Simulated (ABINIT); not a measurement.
# Cs (Im-3m): phonons and their coupling to the electrons, part 2 of 5

How strong is the electron-phonon coupling in Cs (Im-3m)?

ABINIT 10.8.3; DFT PBEsol, scalar-relativistic, plane waves, PseudoDojo norm-conserving pseudopotentials.

So far. Step 3 (Relaxation): The volume changes by -2.7 % in this run and stands -2.7 % from the first cell. The relaxed cell has a = 6.011 Å (conventional setting).

### Step 5. Zone-centre response

At q = 0 one unit cell holds all displacements. The response is solved for single atoms along the cell's directions, and symmetry skips those that follow from others. The crystal is treated as a metal, which screens a static field, so no field response is asked.

File dfpt_gamma.abi:

```

# common to the responses
getwfk_filepath "gso_WFK"
kptopt 2
nqpt 1
qpt 0.0 0.0 0.0
asr 0
chneut 0

# displacements
rfphon 1
rfatpol 1 1
rfdir 1 1 1
tolvrs 1.0d-10
prtwf 0
prtpot 1

# basis, mesh and filling
ecut 19.0
ngkpt 8 8 8
nshiftk 1
shiftk 0.0 0.0 0.0
istwfk *1
occopt 7
tsmear 0.01
nband 10
nstep 100
diemac 1000000.0
prtebands 0
prtgsr 0

# cell and atoms
acell 3*1.0 Angstrom
rprim 
    -3.005437946 3.005437946 3.005437946
    3.005437946 -3.005437946 3.005437946
    3.005437946 3.005437946 -3.005437946
ntypat 1
znucl 55
natom 1
typat 1
xred 
    0.0 0.0 0.0
pp_dirpath "./pseudo"
pseudos "Cs.upf"
```

The run is started by

```bash
OMP_NUM_THREADS=1 mpirun -n 4 abinit dfpt_gamma.abi > dfpt_gamma.log
```

Numbers of over 12 decimals in the logs are rounded to 6 here.

dfpt_gamma.abo, the main output file:

```text
[banners, grids, parts of the stress and lines that vanish by symmetry left out]
- input  file    -> dfpt_gamma.abi
- output file    -> dfpt_gamma.abo
- root for input  files -> dfpt_gammai
- root for output files -> dfpt_gammao

 Symmetries : space group Im -3 m (#229); Bravais cI (body-center cubic)
================================================================================
 Values of the parameters that define the memory need of the present run (RF).
     intxc =       0      iscf =       7    lmnmax =       8     lnmax =       8
     mgfft =      40  mpssoang =       4    mqgrid =    3001     natom =       1
  nloc_mem =       1    nspden =       1   nspinor =       1    nsppol =       1
      nsym =      48    n1xccc =    2501    ntypat =       1    occopt =       7
   xclevel =       2
-    mband =          10        mffmem =           1         mkmem =          65
-   mkqmem =          65        mk1mem =          65           mpw =        2916
      nfft =       64000          nkpt =         260
- my_mband =          10
================================================================================
================================================================================

--------------------------------------------------------------------------------
------------- Echo of variables that govern the present computation ------------
--------------------------------------------------------------------------------
-
- outvars: echo of selected default values
-   iomode0 =  0 , fftalg0 =312 , wfoptalg0 =  0
-
- outvars: echo of global parameters not present in the input file
-  max_nthreads =    1
-
 -outvars: echo values of preprocessed input variables --------
            acell      1.8897261259E+00  1.8897261259E+00  1.8897261259E+00 Bohr
              amu      1.32905430E+02
              asr           0
           chneut           0
             ecut      1.90000000E+01 Hartree
-          fftalg         312
           istwfk        1    0    0    0    1    0    0    0    0    0
                         0    0    0    0    0    0    0    0    0    0
                         0    0    0    0    0    0    0    0    0    1
                         0    0    0    1    0    0    0    0    0    0
                         0    0    0    0    0    0    0    0    0    0
                       outvar_i_n : Printing only first  50 k-points.
              ixc     -116133
              kpt      0.00000000E+00  0.00000000E+00  0.00000000E+00
                       1.25000000E-01  0.00000000E+00  0.00000000E+00
                       2.50000000E-01  0.00000000E+00  0.00000000E+00
                       3.75000000E-01  0.00000000E+00  0.00000000E+00
                       [...]
                       outvar_i_n : Printing only first  50 k-points.
           kptopt           2
         kptrlatt        8    0    0      0    8    0      0    0    8
          kptrlen      7.86968315E+01
P           mkmem          65
P          mkqmem          65
P          mk1mem          65
            natom           1
            nband          10
           nbdbuf           2
            ngfft          40      40      40
             nkpt         260
             nqpt           1
            nstep         100
             nsym          48
           ntypat           1
              occ      2.000000  2.000000  2.000000  2.000000  1.000000  0.000000
                       0.000000  0.000000  0.000000  0.000000
                       2.000000  2.000000  2.000000  2.000000  1.000000  0.000000
                       0.000000  0.000000  0.000000  0.000000
                       [...]
                       prtocc : prtvol=0, do not print more k-points.
           occopt           7
        optdriver           1
        prtebands           0
           prtgsr           0
           prtpot           1
            prtwf           0
           rfphon           1
            rprim     -3.0054379460E+00  3.0054379460E+00  3.0054379460E+00
                       3.0054379460E+00 -3.0054379460E+00  3.0054379460E+00
                       3.0054379460E+00  3.0054379460E+00 -3.0054379460E+00
          spgroup         229
           symrel      1  0  0   0  1  0   0  0  1      -1  0  0   0 -1  0   0  0 -1
                      -1 -1 -1   0  0  1   0  1  0       1  1  1   0  0 -1   0 -1  0
                       0  1  0   1  0  0  -1 -1 -1       0 -1  0  -1  0  0   1  1  1
                       0  0  1  -1 -1 -1   1  0  0       0  0 -1   1  1  1  -1  0  0
                       [...]
           tolvrs      1.00000000E-10
            typat      1
              wtk        0.00195    0.00391    0.00391    0.00391    0.00195    0.00391
                         0.00391    0.00391    0.00391    0.00391    0.00391    0.00391
                         0.00391    0.00391    0.00391    0.00391    0.00391    0.00391
                         0.00391    0.00391    0.00391    0.00391    0.00391    0.00391
                       [...]
                       outvars : Printing only first  50 k-points.
            znucl       55.00000

================================================================================

 chkinp: Checking input parameters for consistency.

================================================================================
== DATASET  1 ==================================================================
-   mpi_nproc: 4, omp_nthreads: 1 (-1 if OMP is not activated)

--- !DatasetInfo
iteration_state: {dtset: 1, }
dimensions: {natom: 1, nkpt: 260, mband: 10, nsppol: 1, nspinor: 1, nspden: 1, mpw: 2916, }
cutoff_energies: {ecut:  19.0, pawecutdg:  -1.0, }
electrons: {nelect:   9.00000000E+00, charge:   0.00000000E+00, occopt:   7.00000000E+00, tsmear:   1.00000000E-02, }
meta: {optdriver: 1, rfphon: 1, }
...

 mkfilename: getwfk from: gso_WFK

 Real(R)+Recip(G) space primitive vectors, cartesian coordinates (Bohr,Bohr^-1):
 R(1)= -5.6794546  5.6794546  5.6794546  G(1)=  0.0000000  0.0880366  0.0880366
 R(2)=  5.6794546 -5.6794546  5.6794546  G(2)=  0.0880366  0.0000000  0.0880366
 R(3)=  5.6794546  5.6794546 -5.6794546  G(3)=  0.0880366  0.0880366  0.0000000
 Unit cell volume ucvol=  7.3279060E+02 bohr^3
 Angles (23,13,12)=  1.09471221E+02  1.09471221E+02  1.09471221E+02 degrees
 setup1 : take into account q-point for computing boxcut.

 getcut: wavevector=  0.0000  0.0000  0.0000  ngfft=  40  40  40
         ecut(hartree)=     19.000   => boxcut(ratio)=   2.07359

--- Pseudopotential description ------------------------------------------------
- pspini: atom type   1  psp file is ./pseudo/Cs.upf

   1.99121622E+02                                ecore*ucvol(ha*bohr**3)
--------------------------------------------------------------------------------

 ==>  initialize data related to q vector <==

 The list of irreducible perturbations for this q vector is:
    1)    idir= 1    ipert=   1

================================================================================

 The perturbation idir=   2  ipert=   1 is
 symmetric of a previously calculated perturbation.
 So, its SCF calculation is not needed.

 The perturbation idir=   3  ipert=   1 is
 symmetric of a previously calculated perturbation.
 So, its SCF calculation is not needed.

--------------------------------------------------------------------------------
 Perturbation wavevector (in red.coord.)   0.000000  0.000000  0.000000
 Perturbation : displacement of atom   1   along direction   1
 Found     6 symmetries that leave the perturbation invariant.
 symkpt : the number of k-points, thanks to the symmetries,
 is reduced to    65 .

--------------------------------------------------------------------------------

--------------------------------------------------------------------------------

 dfpt_looppert : total number of electrons, from k and k+q
  fully or partially occupied states are    9.000000E+00 and    9.000000E+00.
 Initialisation of the first-order wave-functions :
  ireadwf=   0

--- !BeginCycle
iteration_state: {dtset: 1, }
solver: {iscf: 7, nstep: 100, nline: 4, wfoptalg: 0, }
tolerances: {tolvrs: 1.00E-10, }
...

     iter   2DEtotal(Ha)        deltaE(Ha) residm    vres2
-ETOT  1  0.583375     -9.382E+02 4.231E+00 1.469E+01
 ETOT  2  6.32854918774228E-03 -5.770E-01 2.548E-02 7.082E+00
 ETOT  3  3.10090025948284E-03 -3.228E-03 4.227E-04 1.199E+00
 ETOT  4  2.95733499240214E-03 -1.436E-04 1.455E-05 1.659E-01
 ETOT  5  2.93779456194443E-03 -1.954E-05 1.256E-06 1.574E-02
 ETOT  6  2.93438533651624E-03 -3.409E-06 9.458E-08 2.235E-04
 ETOT  7  2.93433657623154E-03 -4.876E-08 4.908E-09 1.082E-05
 ETOT  8  2.93433519357222E-03 -1.383E-09 9.697E-11 6.195E-07
 ETOT  9  2.93433506851670E-03 -1.249E-10 4.821E-12 4.170E-09
 ETOT 10  2.93433505851226E-03 -1.012E-11 4.080E-13 1.716E-10
 ETOT 11  2.93433506760721E-03  9.209E-12 9.450E-15 7.808E-13

 At SCF step   11       vres2   =  7.81E-13 < tolvrs=  1.00E-10 =>converged.
================================================================================

 ----iterations are completed or convergence reached----

 Mean square residual over all n,k,spin=   43.364E-17; max=  94.496E-16

 Thirteen components of 2nd-order total energy (hartree) are
 1,2,3: 0th-order hamiltonian combined with 1st-order wavefunctions
     kin0=   6.36448778E+02 eigvalue=   1.17469437E+02  local=  -5.24819316E+02
 4,5,6: 1st-order hamiltonian combined with 1st and 0th-order wfs
 loc psp =  -7.54516870E+02  Hartree=   2.73453872E+02     xc=  -7.97165939E+01
 note that "loc psp" includes a xc core correction that could be resolved
 7,8,9: eventually, occupation + non-local contributions
    edocc=   8.65428156E+01     enl0=   4.29362075E+02   enl1=  -1.12296527E+03
 1-9 gives the relaxation energy (to be shifted if some occ is /=2.0)
   erelax=  -9.38741068E+02
 10,11,12 Non-relaxation  contributions : frozen-wavefunctions and Ewald
 fr.local=   3.74268627E+02 fr.nonlo=   5.61484163E+02  Ewald=   0.00000000E+00
 13,14 Frozen wf xc core corrections (1) and (2)
 frxc 1  =  -1.11413337E+02  frxc 2 =   1.14404548E+02
 Resulting in :
 2DEtotal=    0.2934335068E-02 Ha. Also 2DEtotal=    0.798473248998E-01 eV
    (2DErelax=   -9.3874106755E+02 Ha. 2DEnonrelax=    9.3874400188E+02 Ha)
    (  non-var. 2DEtotal :    2.9343262414E-03 Ha)

================================================================================

 ---- first-order wavefunction calculations are completed ----

 ==> Compute Derivative Database <==

  2nd-order matrix (non-cartesian coordinates, masses not included,
   asr not included )
     j1       j2             matrix element
  dir pert dir pert     real part     imaginary part

   1    1   1    1         0.0029343253         0.0000000000
   1    1   2    1        -0.0009781084         0.0000000000
   1    1   3    1        -0.0009781084         0.0000000000
   1    1   2    3         0.0000000000         0.0000000000
   1    1   3    3         0.0000000000         0.0000000000

   2    1   1    1        -0.0009781084         0.0000000000
   2    1   2    1         0.0029343253         0.0000000000
   2    1   3    1        -0.0009781084         0.0000000000
   2    1   1    3         0.0000000000         0.0000000000
   2    1   3    3         0.0000000000         0.0000000000

   3    1   1    1        -0.0009781084         0.0000000000
   3    1   2    1        -0.0009781084         0.0000000000
   3    1   3    1         0.0029343253         0.0000000000
   3    1   1    3         0.0000000000         0.0000000000
   3    1   2    3         0.0000000000         0.0000000000

   1    3   2    1         0.0000000000         0.0000000000
   1    3   3    1         0.0000000000         0.0000000000

   2    3   1    1         0.0000000000         0.0000000000
   2    3   3    1         0.0000000000         0.0000000000

   3    3   1    1         0.0000000000         0.0000000000
   3    3   2    1         0.0000000000         0.0000000000

  Dynamical matrix, in cartesian coordinates,
   if specified in the inputs, asr has been imposed
     j1       j2             matrix element
  dir pert dir pert     real part    imaginary part

   1    1   1    1         0.0000303231         0.0000000000
   1    1   2    1         0.0000000000         0.0000000000
   1    1   3    1         0.0000000000         0.0000000000

   2    1   1    1         0.0000000000         0.0000000000
   2    1   2    1         0.0000303231         0.0000000000
   2    1   3    1         0.0000000000         0.0000000000

   3    1   1    1         0.0000000000         0.0000000000
   3    1   2    1         0.0000000000         0.0000000000
   3    1   3    1         0.0000303231         0.0000000000

  Phonon wavevector (reduced coordinates) :  0.00000  0.00000  0.00000
 Phonon energies in Hartree :
   1.118756E-05  1.118756E-05  1.118756E-05
 Phonon frequencies in cm-1    :
-  2.455386E+00  2.455386E+00  2.455386E+00

== END DATASET(S) ==============================================================
================================================================================

 -outvars: echo values of variables after computation
            acell      1.8897261259E+00  1.8897261259E+00  1.8897261259E+00 Bohr
           etotal      2.9343350676E-03
            fcart      0.0000000000E+00  0.0000000000E+00  0.0000000000E+00
           strten      0.0000000000E+00  0.0000000000E+00  0.0000000000E+00
================================================================================
```

Wall time 17 s (4 MPI ranks of Intel Xeon Platinum 8488C (Sapphire Rapids), shared host).

With one atom there are acoustic modes alone, which should vanish; they come out at 2.46 cm⁻¹ in size, the error that the sum rule removes later.

### Step 6. Phonons on a q mesh

Linear response treats each wavevector of the 4×4×4 mesh in the unit cell; the first-order potentials are kept for the electron-phonon matrix elements.

File dfpt_q.abi:

```
ndtset 7

# wavevectors
qpt1 0.25 0.0 0.0
qpt2 0.5 0.0 0.0
qpt3 0.25 0.25 0.0
qpt4 0.25 0.25 0.25
qpt5 -0.25 0.25 0.25
qpt6 0.5 0.5 0.25
qpt7 0.5 0.5 0.5

# displacements
getwfk_filepath "gso_WFK"
getwfq_filepath "gso_WFK"
kptopt 3
nqpt 1
rfphon 1
rfatpol 1 1
rfdir 1 1 1
tolvrs 1.0d-10
prtwf 0
prtpot 1

# basis, mesh and filling
ecut 19.0
ngkpt 8 8 8
nshiftk 1
shiftk 0.0 0.0 0.0
istwfk *1
occopt 7
tsmear 0.01
nband 10
nstep 100
diemac 1000000.0
prtebands 0
prtgsr 0

# cell and atoms
acell 3*1.0 Angstrom
rprim 
    -3.005437946 3.005437946 3.005437946
    3.005437946 -3.005437946 3.005437946
    3.005437946 3.005437946 -3.005437946
ntypat 1
znucl 55
natom 1
typat 1
xred 
    0.0 0.0 0.0
pp_dirpath "./pseudo"
pseudos "Cs.upf"
```

The run is started by

```bash
OMP_NUM_THREADS=1 mpirun -n 4 abinit dfpt_q.abi > dfpt_q.log
```

dfpt_q.abo, the main output file:

```text
[banners, grids, parts of the stress and lines that vanish by symmetry left out]
- input  file    -> dfpt_q.abi
- output file    -> dfpt_q.abo
- root for input  files -> dfpt_qi
[...]
DATASET    1 : space group Im -3 m (#229); Bravais cI (body-center cubic)
[...]
nfft =       64000          nkpt =         512
[...]
DATASET    2 : space group Im -3 m (#229); Bravais cI (body-center cubic)
[...]
nfft =       64000          nkpt =         512
[...]
DATASET    3 : space group Im -3 m (#229); Bravais cI (body-center cubic)
[...]
nfft =       64000          nkpt =         512
[...]
DATASET    4 : space group Im -3 m (#229); Bravais cI (body-center cubic)
[...]
nfft =       64000          nkpt =         512
[...]
DATASET    5 : space group Im -3 m (#229); Bravais cI (body-center cubic)
[...]
nfft =       64000          nkpt =         512
[...]
DATASET    6 : space group Im -3 m (#229); Bravais cI (body-center cubic)
[...]
nfft =       64000          nkpt =         512
[...]
DATASET    7 : space group Im -3 m (#229); Bravais cI (body-center cubic)
[...]
nfft =       64000          nkpt =         512
[...]
== DATASET  1 ==================================================================
[...]
cutoff_energies: {ecut:  19.0, pawecutdg:  -1.0, }
[...]
Perturbation : displacement of atom   1   along direction   1
[...]
-ETOT  1   1.745500     -1.023E+03 4.237E+00 2.713E+04
 ETOT  2  0.457174     -1.288E+00 3.103E-02 5.875E+03
 ETOT  3  0.290817     -1.664E-01 7.604E-04 1.208E+03
 ETOT  4  0.248920     -4.190E-02 4.399E-05 3.069E+01
 ETOT  5  0.247634     -1.286E-03 4.640E-06 2.886E-01
[...]
At SCF step   15       vres2   =  1.08E-11 < tolvrs=  1.00E-10 =>converged.
[...]
Perturbation : displacement of atom   1   along direction   2
[...]
-ETOT  1  0.632945     -9.415E+02 4.229E+00 1.482E+01
[...]
At SCF step   13       vres2   =  3.02E-11 < tolvrs=  1.00E-10 =>converged.
[...]
Phonon wavevector (reduced coordinates) :  0.25000  0.00000  0.00000
 Phonon energies in Hartree :
[...]
Phonon frequencies in cm-1    :
-  5.929397E+00  1.605130E+01  2.519052E+01
[...]
== DATASET  2 ==================================================================
[...]
cutoff_energies: {ecut:  19.0, pawecutdg:  -1.0, }
[...]
Perturbation : displacement of atom   1   along direction   1
[...]
-ETOT  1   1.206282     -1.020E+03 4.238E+00 8.988E+02
[...]
At SCF step   13       vres2   =  2.35E-11 < tolvrs=  1.00E-10 =>converged.
[...]
Perturbation : displacement of atom   1   along direction   2
[...]
-ETOT  1  0.673786     -9.450E+02 4.226E+00 1.479E+01
[...]
At SCF step   13       vres2   =  4.25E-11 < tolvrs=  1.00E-10 =>converged.
[...]
Phonon wavevector (reduced coordinates) :  0.50000  0.00000  0.00000
 Phonon energies in Hartree :
[...]
Phonon frequencies in cm-1    :
-  7.964429E+00  2.265138E+01  3.715434E+01
[...]
== DATASET  3 ==================================================================
[...]
cutoff_energies: {ecut:  19.0, pawecutdg:  -1.0, }
[...]
Perturbation : displacement of atom   1   along direction   1
[...]
-ETOT  1  0.938890     -9.797E+02 4.233E+00 4.537E+02
[...]
Perturbation : displacement of atom   1   along direction   3
[...]
-ETOT  1  0.672656     -9.451E+02 4.230E+00 2.457E+01
[...]
Phonon wavevector (reduced coordinates) :  0.25000  0.25000  0.00000
 Phonon energies in Hartree :
[...]
Phonon frequencies in cm-1    :
-  1.397770E+01  2.562000E+01  3.362804E+01
[...]
== DATASET  4 ==================================================================
[...]
cutoff_energies: {ecut:  19.0, pawecutdg:  -1.0, }
[...]
Perturbation : displacement of atom   1   along direction   1
[...]
-ETOT  1  0.934096     -9.826E+02 4.229E+00 6.332E+01
[...]
Phonon wavevector (reduced coordinates) :  0.25000  0.25000  0.25000
 Phonon energies in Hartree :
[...]
Phonon frequencies in cm-1    :
-  2.760378E+01  2.760378E+01  2.760378E+01
[...]
== DATASET  5 ==================================================================
[...]
cutoff_energies: {ecut:  19.0, pawecutdg:  -1.0, }
[...]
Perturbation : displacement of atom   1   along direction   1
[...]
-ETOT  1  0.991059     -9.826E+02 4.235E+00 2.179E+03
[...]
Phonon wavevector (reduced coordinates) : -0.25000  0.25000  0.25000
 Phonon energies in Hartree :
[...]
Phonon frequencies in cm-1    :
-  2.329271E+01  2.329271E+01  2.539487E+01
[...]
== DATASET  6 ==================================================================
[...]
cutoff_energies: {ecut:  19.0, pawecutdg:  -1.0, }
[...]
Perturbation : displacement of atom   1   along direction   1
[...]
-ETOT  1   1.149382     -9.991E+02 4.234E+00 1.962E+02
[...]
Perturbation : displacement of atom   1   along direction   3
[...]
-ETOT  1  0.891860     -9.659E+02 4.233E+00 1.905E+01
[...]
At SCF step   14       vres2   =  2.21E-11 < tolvrs=  1.00E-10 =>converged.
[...]
Phonon wavevector (reduced coordinates) :  0.50000  0.50000  0.25000
 Phonon energies in Hartree :
[...]
Phonon frequencies in cm-1    :
-  2.357629E+01  2.891646E+01  3.550885E+01
[...]
== DATASET  7 ==================================================================
[...]
cutoff_energies: {ecut:  19.0, pawecutdg:  -1.0, }
[...]
Perturbation : displacement of atom   1   along direction   1
[...]
-ETOT  1   1.168642     -9.824E+02 4.230E+00 1.139E+01
[...]
ETOT 10  0.570131     -8.754E-12 8.848E-13 1.890E-09
 ETOT 11  0.570131     -6.480E-12 4.519E-14 7.497E-11
 At SCF step   11       vres2   =  7.50E-11 < tolvrs=  1.00E-10 =>converged.
[...]
Phonon wavevector (reduced coordinates) :  0.50000  0.50000  0.50000
 Phonon energies in Hartree :
[...]
Phonon frequencies in cm-1    :
-  3.422572E+01  3.422572E+01  3.422572E+01
[...]
fcart7     0.0000000000E+00  0.0000000000E+00  0.0000000000E+00
       
================================================================================
```

The job ended after 23 min (4 MPI ranks; 1.5 h of CPU time).

This step gave:

```
lowest mode on the q mesh (acoustic ones at the zone centre apart) : 5.93 cm⁻¹
```

Frequencies (cm⁻¹) before the sum rule at the irreducible wavevectors but Γ, which is solved apart; negative means imaginary. Frequencies by wavevector:

```
  q (fractions)  star  mode 1  mode 2  mode 3
       0.25 0 0    12    5.93   16.05   25.19
        0.5 0 0     6    7.96   22.65   37.15
    0.25 0.25 0    24   13.98   25.62   33.63
 0.25 0.25 0.25     2    27.6    27.6    27.6
-0.25 0.25 0.25     6   23.29   23.29   25.39
   0.5 0.5 0.25    12   23.58   28.92   35.51
    0.5 0.5 0.5     1   34.23   34.23   34.23
```

(Part 2 of 5 ends here.)

[Host names and launcher messages were left out of these logs when they were recorded.]

[Logs are printed without paths, hosts, clocks, repeated set-up lines and the standing remarks that a program may print on its own settings, such as how far it seeks lower states.]

[Hosts, paths, dates, database ids (printed as entryN), source tags and the programs' standing remarks are cut or masked in the printed files.]
